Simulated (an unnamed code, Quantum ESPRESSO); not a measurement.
# Screening and band shifts of honeycomb PbTe, 1 layer, part 4 of 7

Aim: how honeycomb PbTe, 1 layer screens a field along its normal, and what the field does to its bands.

Quantum ESPRESSO 7.5; plane-wave DFT, vdW-DF-cx, GBRV ultrasoft pseudopotentials made under PBE; geometry and cross-check by the unnamed code with PAW datasets.

So far. Step 4 (Potential by pp.x): The vacuum is flat to 0.4 meV/Å, so its level is well defined. Inside the slab the curve depends on the local part of the pseudopotentials; only the vacuum level has a meaning of its own. Step 5 (Bands along a path: no field): Along this path the valence top lies at Γ and the conduction bottom at Γ.

## (6) Self-consistent run: field 0.1 V/Å

eamp is the field in Hartree atomic units (1 a.u. = 51.42 V/Å). With dipfield on, it is the field in the vacuum beside an isolated sheet. The run starts from the density of the one before.

f1.in reads:

```
&control
  prefix = 'f1'
  outdir = './out'
  pseudo_dir = './pseudo'
  calculation = 'scf'
  tprnfor = .true.
  tefield = .true.
  dipfield = .true.
/
&system
  ibrav = 0
  nat = 2
  ntyp = 2
  ecutwfc = 40
  ecutrho = 200
  input_dft = 'vdw-df-cx'
  occupations = 'smearing'
  smearing = 'fd'
  degauss = 0.004
  edir = 3
  emaxpos = 0.97
  eopreg = 0.04
  eamp = 0.00194469
/
&electrons
  conv_thr = 1e-09
  mixing_beta = 0.4
  electron_maxstep = 120
  mixing_mode = 'plain'
  startingpot = 'file'
/
ATOMIC_SPECIES
  Te  127.6000  te_pbe_v1.uspp.F.UPF
  Pb  207.2000  pb_pbe_v1.uspp.F.UPF
CELL_PARAMETERS angstrom
  4.33985851211614 0.00000000000000 0.00000000000000
  -2.16992925605807 3.75842772032271 -0.00000000000000
  0.00000000000000 0.00000000000000 18.70000000000000
ATOMIC_POSITIONS crystal
  Te  0.666666666667 0.333333333333 0.455019670102
  Pb  0.333333333333 0.666666666667 0.544980329898
K_POINTS automatic
  6 6 1 0 0 0
```

Command:

```
> cp -r out/f0.save out/f1.save
> OMP_NUM_THREADS=1 mpirun -n 4 pw.x -nk 2 -in f1.in > f1.out
```

The log of the run:

```text
[banner, memory and clock lines left out]
Program PWSCF v.7.5 starts
[...]
number of electrons       =        20.00
     number of Kohn-Sham states=           14
     kinetic-energy cutoff     =      40.0000  Ry
     charge density cutoff     =     200.0000  Ry
[...]
number of k points=    20  Fermi-Dirac smearing, width (Ry)=  0.0040
[...]
Dense  grid:    98367 G-vectors     FFT dimensions: (  40,  40, 160)
[...]
The initial density is read from file :
[...]
negative rho (up, down):  1.900E-02 0.000E+00
[...]
Starting wfcs are   13 randomized atomic wfcs +    1 random wfcs
[...]
negative rho (up, down):  1.867E-02 0.000E+00
[...]
estimated scf accuracy    <       0.00706523 Ry
[...]
negative rho (up, down):  1.867E-02 0.000E+00
[...]
estimated scf accuracy    <       0.03767639 Ry
[...]
negative rho (up, down):  1.858E-02 0.000E+00
[...]
estimated scf accuracy    <       0.00001355 Ry
[...]
negative rho (up, down):  1.866E-02 0.000E+00
[...]
estimated scf accuracy    <       0.00002748 Ry
[...]
negative rho (up, down):  1.889E-02 0.000E+00
[...]
estimated scf accuracy    <       0.00001530 Ry
[...]
negative rho (up, down):  1.898E-02 0.000E+00
[...]
estimated scf accuracy    <       0.00000108 Ry
[...]
negative rho (up, down):  1.900E-02 0.000E+00
[...]
estimated scf accuracy    <       0.00000011 Ry
[...]
negative rho (up, down):  1.900E-02 0.000E+00
[...]
estimated scf accuracy    <       0.00000001 Ry
[...]
negative rho (up, down):  1.900E-02 0.000E+00
[...]
estimated scf accuracy    <          3.3E-09 Ry
[...]
negative rho (up, down):  1.901E-02 0.000E+00
[...]
estimated scf accuracy    <          1.7E-09 Ry
[...]
negative rho (up, down):  1.901E-02 0.000E+00
[...]
Computed dipole along edir(3) :
        Dipole                0.3109 Ry au,          0.7903 Debye
        Dipole field          0.0019 Ry au,
        E field amplitude [Ha a.u.]:  1.9447E-03
        Potential amp.        0.0032 Ry
        Total length         33.9244 bohr
[...]
the Fermi energy is    -1.6198 ev
!    total energy              =    -190.21421249 Ry
     estimated scf accuracy    <          5.3E-10 Ry
     smearing contrib. (-TS)   =      -0.00000000 Ry
     internal energy E=F+TS    =    -190.21421248 Ry
[...]
one-electron contribution =    -395.05776836 Ry
     hartree contribution      =     202.86010394 Ry
     xc contribution           =     -77.24581237 Ry
     ewald contribution        =      79.22988341 Ry
     electric field correction =      -0.00061910 Ry
     convergence has been achieved in  11 iterations
     negative rho (up, down):  1.901E-02 0.000E+00
[...]
Total force =     0.007546     Total SCF correction =     0.000077
[...]
```

Read from the output:

| Item | Value |
| --- | --- |
| free energy | -2587.9962 eV |
| Fermi energy | -1.620 eV |
| dipole along the normal | 0.1645 e·Å |
| valence top, on the run's zero | -2.444 eV |
| conduction bottom, on the run's zero | -0.8412 eV |
| gap by band count | 1.603 eV |

The dipole goes from 0.1241 to 0.1645 e Å, 0.4047 e Å per V/Å.

## (7) Electrostatic potential

f1.pot.in reads:

```
&inputpp
  prefix = 'f1'
  outdir = './out'
  filplot = 'f1.pot.dat'
  plot_num = 11
/
```

Command:

```
> OMP_NUM_THREADS=1 mpirun -n 4 pp.x -in f1.pot.in > f1.pot.out
```

This step gave:

| Property | Result |
| --- | --- |
| slope of the potential above | 0.1003 eV/Å |
| upper vacuum line continued to the top atoms, over the valence top | 4.275 eV |
| slope of the potential below | 0.09990 eV/Å |
| lower vacuum line continued to the bottom atoms, over the valence top | 5.933 eV |

The slope in the vacuum is 0.100 eV/Å for an applied 0.10 V/Å, as it should be.

## (8) Ground state: field 0.2 V/Å

f2.in is the input of step 6 with these lines changed:

```diff
@@ -1,3 +1,3 @@
 &control
-  prefix = 'f1'
+  prefix = 'f2'
   outdir = './out'
@@ -22,3 +22,3 @@
   eopreg = 0.04
-  eamp = 0.00194469
+  eamp = 0.00388938
 /
```

Command:

```
> cp -r out/f0.save out/f2.save
> OMP_NUM_THREADS=1 mpirun -n 4 pw.x -nk 2 -in f2.in > f2.out
```

The log of the run:

```text
[banner, memory and clock lines left out]
Program PWSCF v.7.5 starts
[...]
number of electrons       =        20.00
     number of Kohn-Sham states=           14
     kinetic-energy cutoff     =      40.0000  Ry
     charge density cutoff     =     200.0000  Ry
[...]
number of k points=    20  Fermi-Dirac smearing, width (Ry)=  0.0040
[...]
Dense  grid:    98367 G-vectors     FFT dimensions: (  40,  40, 160)
[...]
The initial density is read from file :
[...]
negative rho (up, down):  1.900E-02 0.000E+00
[...]
Starting wfcs are   13 randomized atomic wfcs +    1 random wfcs
[...]
negative rho (up, down):  1.859E-02 0.000E+00
[...]
estimated scf accuracy    <       0.02769887 Ry
[...]
negative rho (up, down):  1.864E-02 0.000E+00
[...]
estimated scf accuracy    <       0.15329873 Ry
[...]
negative rho (up, down):  1.856E-02 0.000E+00
[...]
estimated scf accuracy    <       0.00008642 Ry
[...]
negative rho (up, down):  1.867E-02 0.000E+00
[...]
estimated scf accuracy    <       0.00004115 Ry
[...]
negative rho (up, down):  1.886E-02 0.000E+00
[...]
estimated scf accuracy    <       0.00001266 Ry
[...]
negative rho (up, down):  1.901E-02 0.000E+00
[...]
estimated scf accuracy    <       0.00000133 Ry
[...]
negative rho (up, down):  1.902E-02 0.000E+00
[...]
estimated scf accuracy    <       0.00000012 Ry
[...]
negative rho (up, down):  1.901E-02 0.000E+00
[...]
estimated scf accuracy    <       0.00000003 Ry
[...]
negative rho (up, down):  1.901E-02 0.000E+00
[...]
Computed dipole along edir(3) :
        Dipole                0.3872 Ry au,          0.9841 Debye
        Dipole field          0.0024 Ry au,
        E field amplitude [Ha a.u.]:  3.8894E-03
        Potential amp.        0.1035 Ry
        Total length         33.9244 bohr
[...]
the Fermi energy is    -1.5873 ev
!    total energy              =    -190.21557000 Ry
     estimated scf accuracy    <          3.9E-10 Ry
     smearing contrib. (-TS)   =      -0.00000000 Ry
     internal energy E=F+TS    =    -190.21557000 Ry
[...]
one-electron contribution =    -395.02803099 Ry
     hartree contribution      =     202.83168088 Ry
     xc contribution           =     -77.24700669 Ry
     ewald contribution        =      79.22988341 Ry
     electric field correction =      -0.00209660 Ry
     convergence has been achieved in   9 iterations
     negative rho (up, down):  1.901E-02 0.000E+00
[...]
Total force =     0.007053     Total SCF correction =     0.000013
[...]
```

Read from the output:

- free energy: -2588.0147 eV
- Fermi energy: -1.587 eV
- dipole along the normal: 0.2049 e·Å
- valence top, on the run's zero: -2.425 eV
- conduction bottom, on the run's zero: -0.7947 eV
- gap by band count: 1.631 eV

The dipole goes from 0.1241 to 0.2049 e Å, 0.4041 e Å per V/Å.

## (9) Potential by pp.x

f2.pot.in reads:

```
&inputpp
  prefix = 'f2'
  outdir = './out'
  filplot = 'f2.pot.dat'
  plot_num = 11
/
```

Command:

```
> OMP_NUM_THREADS=1 mpirun -n 4 pp.x -in f2.pot.in > f2.pot.out
```

Read from the output:

| Item | Value |
| --- | --- |
| slope of the potential above | 0.2002 eV/Å |
| upper vacuum line continued to the top atoms, over the valence top | 4.129 eV |
| slope of the potential below | 0.1999 eV/Å |
| lower vacuum line continued to the bottom atoms, over the valence top | 6.066 eV |

The slope in the vacuum is 0.200 eV/Å for an applied 0.20 V/Å, as it should be.

## (10) Band structure: field 0.2 V/Å

f2.bands.in reads:

```
&control
  prefix = 'f2.bands'
  outdir = './out'
  pseudo_dir = './pseudo'
  calculation = 'bands'
  tefield = .true.
  dipfield = .true.
/
&system
  ibrav = 0
  nat = 2
  ntyp = 2
  ecutwfc = 40
  ecutrho = 200
  input_dft = 'vdw-df-cx'
  occupations = 'smearing'
  smearing = 'fd'
  degauss = 0.004
  edir = 3
  emaxpos = 0.97
  eopreg = 0.04
  eamp = 0.00388938
  nbnd = 16
/
&electrons
  conv_thr = 1e-07
  mixing_beta = 0.4
  electron_maxstep = 120
  mixing_mode = 'local-TF'
/
ATOMIC_SPECIES
  Te  127.6000  te_pbe_v1.uspp.F.UPF
  Pb  207.2000  pb_pbe_v1.uspp.F.UPF
CELL_PARAMETERS angstrom
  4.33985851211614 0.00000000000000 0.00000000000000
  -2.16992925605807 3.75842772032271 -0.00000000000000
  0.00000000000000 0.00000000000000 18.70000000000000
ATOMIC_POSITIONS crystal
  Te  0.666666666667 0.333333333333 0.455019670102
  Pb  0.333333333333 0.666666666667 0.544980329898
K_POINTS crystal_b
4
  0.0000000000 0.0000000000 0.0000000000 14
  0.5000000000 0.0000000000 0.0000000000 14
  0.3333333333 0.3333333333 0.0000000000 14
  0.0000000000 0.0000000000 0.0000000000 1
```

Command:

```
> cp -r out/f2.save out/f2.bands.save
> cp out/f2.xml out/f2.bands.xml
> OMP_NUM_THREADS=1 mpirun -n 4 pw.x -nk 4 -in f2.bands.in > f2.bands.out
```

The log of the run:

```text
[banner, memory and clock lines left out]
Program PWSCF v.7.5 starts
[citation notice left out]

[...]
bravais-lattice index     =            0
     lattice parameter (alat)  =       8.2011  a.u.
     unit-cell volume          =    2058.3536 (a.u.)^3
     number of atoms/cell      =            2
     number of atomic types    =            2
     number of electrons       =        20.00
     number of Kohn-Sham states=           16
     kinetic-energy cutoff     =      40.0000  Ry
     charge density cutoff     =     200.0000  Ry
     Exchange-correlation= VDW-DF-CX
                           (   1   4  27   0   1   0   0)

[...]
PseudoPot. # 1 for Te read from file:
     ./pseudo/te_pbe_v1.uspp.F.UPF
     Pseudo is Ultrasoft + core correction, Zval =  6.0
     Generated by new atomic code, or converted to UPF format
     Using radial grid of  891 points,  5 beta functions with:
                l(1) =   0
                l(2) =   0
                l(3) =   1
                l(4) =   1
                l(5) =   2
     Q(r) pseudized with  6 coefficients,  rinner =    1.800   1.800   1.800
                                                       1.800   1.800

     PseudoPot. # 2 for Pb read from file:
     ./pseudo/pb_pbe_v1.uspp.F.UPF
     Pseudo is Ultrasoft + core correction, Zval = 14.0
     Generated by new atomic code, or converted to UPF format
     Using radial grid of  899 points,  6 beta functions with:
                l(1) =   0
                l(2) =   0
                l(3) =   1
                l(4) =   1
                l(5) =   2
                l(6) =   2
     Q(r) pseudized with  6 coefficients,  rinner =    1.000   1.000   1.000
                                                       1.000   1.000

     atomic species   valence    mass     pseudopotential
     Te                6.00   127.60000     Te( 1.00)
     Pb               14.00   207.20000     Pb( 1.00)

     No symmetry found

[...]
number of k points=    43  Fermi-Dirac smearing, width (Ry)=  0.0040
[...]
Dense  grid:    98367 G-vectors     FFT dimensions: (  40,  40, 160)

     Smooth grid:    70523 G-vectors     FFT dimensions: (  36,  36, 144)

     Check: negative core charge=   -0.000003

     The potential is recalculated from file :
     ./out/f2.bands.save/charge-density

     negative rho (up, down):  1.901E-02 0.000E+00

     %%%%%%%%%%%%%%%%%%%%%%%%%%%%%%%%%%%%%%%%%%%%%%%%%%%%%%%%%%%%%%%%%%%%%%%%
     %                                                                      %
     % You are using vdW-DF, which was implemented by the Thonhauser group. %
     % possible and the two reviews that describe the various versions:     %
     %                                                                      %
     %                                                                      %
     % If you are calculating stress with vdW-DF, please also cite:         %
     %                                                                      %
     %                                                                      %
     %%%%%%%%%%%%%%%%%%%%%%%%%%%%%%%%%%%%%%%%%%%%%%%%%%%%%%%%%%%%%%%%%%%%%%%%

     %%%%%%%%%%%%%%%%%%%%%%%%%%%%%%%%%%%%%%%%%%%%%%%%%%%%%%%%%%%%%%%%%%%%%%%%
     %                                                                      %
     %  vdW-DF NEWS:                                                        %
     %                                                                      %
     %  * vdW-DF3 is now available. DOI: 10.1021/acs.jctc.0c00471           %
     %    use with input_dft = 'vdW-DF3-opt1' or 'vdW-DF3-opt2'             %
     %                                                                      %
     %  * Unscreened and range-separated hybrid vdW-DF-cx functionals       %
     %    DOI: 10.1063/1.4986522 and 10.1088/1361-648X/ac2ad2               %
     %    use with input_dft = 'vdW-DF-cx0'    and 'vdW-DF-ahcx'            %
     %  * Unscreened and range-separated hybrid vdW-DF2-b86r functionals    %
     %    DOI: 10.1063/1.4986522 and DOI: 10.1103/PhysRevX.12.041003        %
     %    use with input_dft = 'vdW-DF2-br0' and 'vdW-DF2-ahbr'             %
     %                                                                      %
     %%%%%%%%%%%%%%%%%%%%%%%%%%%%%%%%%%%%%%%%%%%%%%%%%%%%%%%%%%%%%%%%%%%%%%%%

     Adding external electric field

     Computed dipole along edir(3) :
        Dipole                0.3872 Ry au,          0.9841 Debye
        Dipole field          0.0024 Ry au,

        E field amplitude [Ha a.u.]:  3.8894E-03
        Potential amp.        0.1035 Ry
        Total length         33.9244 bohr

     Starting wfcs are   13 randomized atomic wfcs +    3 random wfcs

     Band Structure Calculation
     Davidson diagonalization with overlap

     ethr =  5.00E-10,  avg # of iterations =103.7

     End of band structure calculation

          k = 0.0000 0.0000 0.0000 (  8849 PWs)   bands (ev):

   -18.6224 -18.6224 -18.5742 -18.5742 -18.5719 -13.4116  -8.9463  -2.6807
    -2.4254  -2.4254  -0.7947   1.2100   1.2100   1.5430   1.7467   2.5026

          k = 0.0357 0.0206 0.0000 (  8833 PWs)   bands (ev):

   -18.6228 -18.6220 -18.5746 -18.5742 -18.5716 -13.4011  -8.9491  -2.7177
    -2.4811  -2.4439  -0.7164   1.1569   1.2264   1.5631   1.7638   2.5248

[...]
```

Band numbers count within the set of bands kept for display. Electronic bands along the path, in eV, zero at the highest filled level of the SCF mesh; v1 is the highest filled band, c1 the lowest empty one:

```csv
point,v4,v3,v2,v1,c1,c2,c3,c4
Γ,-6.52,-0.26,0.00,0.00,1.63,3.64,3.64,3.97
halfway,-6.75,-1.82,-0.61,-0.27,1.93,3.59,4.02,4.65
M,-7.41,-2.28,-1.06,-0.98,2.15,3.12,4.03,5.60
halfway,-7.46,-2.31,-1.51,-0.95,2.51,3.46,3.64,5.97
K,-7.55,-2.51,-1.48,-1.10,2.26,3.66,4.01,6.72
halfway,-6.85,-1.83,-1.24,-0.25,2.39,3.42,3.85,4.88
Γ,-6.52,-0.26,0.00,0.00,1.63,3.64,3.64,3.97
```

The electronic bands as a text plot (rows in eV, shown from -7.6 to 4.9 only):

```
    4.7 |+    +++++++                               +++++++     +
    4.1 |+++++++++++++++++++++++      +++++++++++++     +++++++++
    3.6 |+++++++++++++++        ++++++++++++++     +++++ ++++++++
    3.1 |    +++        +++++++++++           ++++++    +++++
    2.6 |                       +++++++     ++++++++++
    2.1 |  +++++++++++++++++++++       +++++          ++++++++
    1.5 |++                                                   +++
    1.0 |
    0.5 |
    0.0 |**********                                 *************
   -0.5 | ****  **********                    ******    ***  ***
   -1.1 |     **     *************************      **** ****
   -1.6 |       ****             **************  ***  ***
   -2.1 |           *****************         ********
   -2.6 |                            *********
   -3.1 |
   -3.7 |
   -4.2 |
   -4.7 |
   -5.2 |
   -5.7 |
   -6.3 |
   -6.8 |**************                            **************
   -7.3 |              ****************************
         Γ                   M           K                      Γ
```

Upper empty bands that drop with the field can be states of the vacuum, held by the sawtooth; they depend on the cell's width.

Along this path the valence top lies at Γ and the conduction bottom at Γ.

## (11) SCF with pw.x: field -0.2 V/Å

f3.in is the input of step 8 with these lines changed:

```diff
@@ -1,3 +1,3 @@
 &control
-  prefix = 'f2'
+  prefix = 'f3'
   outdir = './out'
@@ -22,3 +22,3 @@
   eopreg = 0.04
-  eamp = 0.00388938
+  eamp = -0.00388938
 /
```

Command:

```
> cp -r out/f0.save out/f3.save
> OMP_NUM_THREADS=1 mpirun -n 4 pw.x -nk 2 -in f3.in > f3.out
```

The log of the run:

```text
[banner, memory and clock lines left out]
Program PWSCF v.7.5 starts
[...]
number of electrons       =        20.00
     number of Kohn-Sham states=           14
     kinetic-energy cutoff     =      40.0000  Ry
     charge density cutoff     =     200.0000  Ry
[...]
number of k points=    20  Fermi-Dirac smearing, width (Ry)=  0.0040
[...]
Dense  grid:    98367 G-vectors     FFT dimensions: (  40,  40, 160)
[...]
The initial density is read from file :
[...]
negative rho (up, down):  1.900E-02 0.000E+00
[...]
Starting wfcs are   13 randomized atomic wfcs +    1 random wfcs
[...]
negative rho (up, down):  1.884E-02 0.000E+00
[...]
estimated scf accuracy    <       0.03369041 Ry
[...]
negative rho (up, down):  1.870E-02 0.000E+00
[...]
estimated scf accuracy    <       0.16221277 Ry
[...]
negative rho (up, down):  1.863E-02 0.000E+00
[...]
estimated scf accuracy    <       0.00032103 Ry
[...]
negative rho (up, down):  1.870E-02 0.000E+00
[...]
estimated scf accuracy    <       0.00000666 Ry
[...]
negative rho (up, down):  1.873E-02 0.000E+00
[...]
estimated scf accuracy    <       0.00000863 Ry
[...]
negative rho (up, down):  1.898E-02 0.000E+00
[...]
estimated scf accuracy    <       0.00000651 Ry
[...]
negative rho (up, down):  1.893E-02 0.000E+00
[...]
estimated scf accuracy    <       0.00000162 Ry
[...]
negative rho (up, down):  1.895E-02 0.000E+00
[...]
estimated scf accuracy    <       0.00000009 Ry
[...]
negative rho (up, down):  1.896E-02 0.000E+00
[...]
estimated scf accuracy    <       0.00000003 Ry
[...]
negative rho (up, down):  1.895E-02 0.000E+00
[...]
estimated scf accuracy    <       0.00000002 Ry
[...]
negative rho (up, down):  1.895E-02 0.000E+00
[...]
estimated scf accuracy    <          4.9E-09 Ry
[...]
negative rho (up, down):  1.895E-02 0.000E+00
[...]
Computed dipole along edir(3) :
        Dipole                0.0800 Ry au,          0.2034 Debye
        Dipole field          0.0005 Ry au,
        E field amplitude [Ha a.u.]: -3.8894E-03
        Potential amp.       -0.2970 Ry
        Total length         33.9244 bohr
[...]
the Fermi energy is    -1.7363 ev
!    total energy              =    -190.21193101 Ry
     estimated scf accuracy    <          6.1E-10 Ry
     smearing contrib. (-TS)   =      -0.00000001 Ry
     internal energy E=F+TS    =    -190.21193100 Ry
[...]
one-electron contribution =    -395.12910589 Ry
     hartree contribution      =     202.92818958 Ry
     xc contribution           =     -77.24155953 Ry
     ewald contribution        =      79.22988341 Ry
     electric field correction =       0.00066142 Ry
     convergence has been achieved in  12 iterations
     negative rho (up, down):  1.895E-02 0.000E+00
[...]
Total force =     0.008765     Total SCF correction =     0.000185
[...]
```

Numbers from this step:

* free energy: -2587.9652 eV
* Fermi energy: -1.736 eV
* dipole along the normal: 0.04235 e·Å
* valence top, on the run's zero: -2.514 eV
* conduction bottom, on the run's zero: -1.005 eV
* gap by band count: 1.509 eV

The dipole goes from 0.1241 to 0.0423 e Å, 0.4086 e Å per V/Å.

(Continued in part 5 of 7.)

[Logs are printed without paths, hosts, clocks, repeated set-up lines and the standing remarks that a program may print on its own settings, such as how far it seeks lower states.]

[Hosts, paths, dates, database ids (printed as entryN), source tags and the programs' standing remarks are cut or masked in the printed files.]

[Maps of the electrostatic potential energy from the unnamed code leave out the sawtooth potential of an applied field or a dipole correction, so their vacuum need not be flat; planar profiles and work functions include it.]
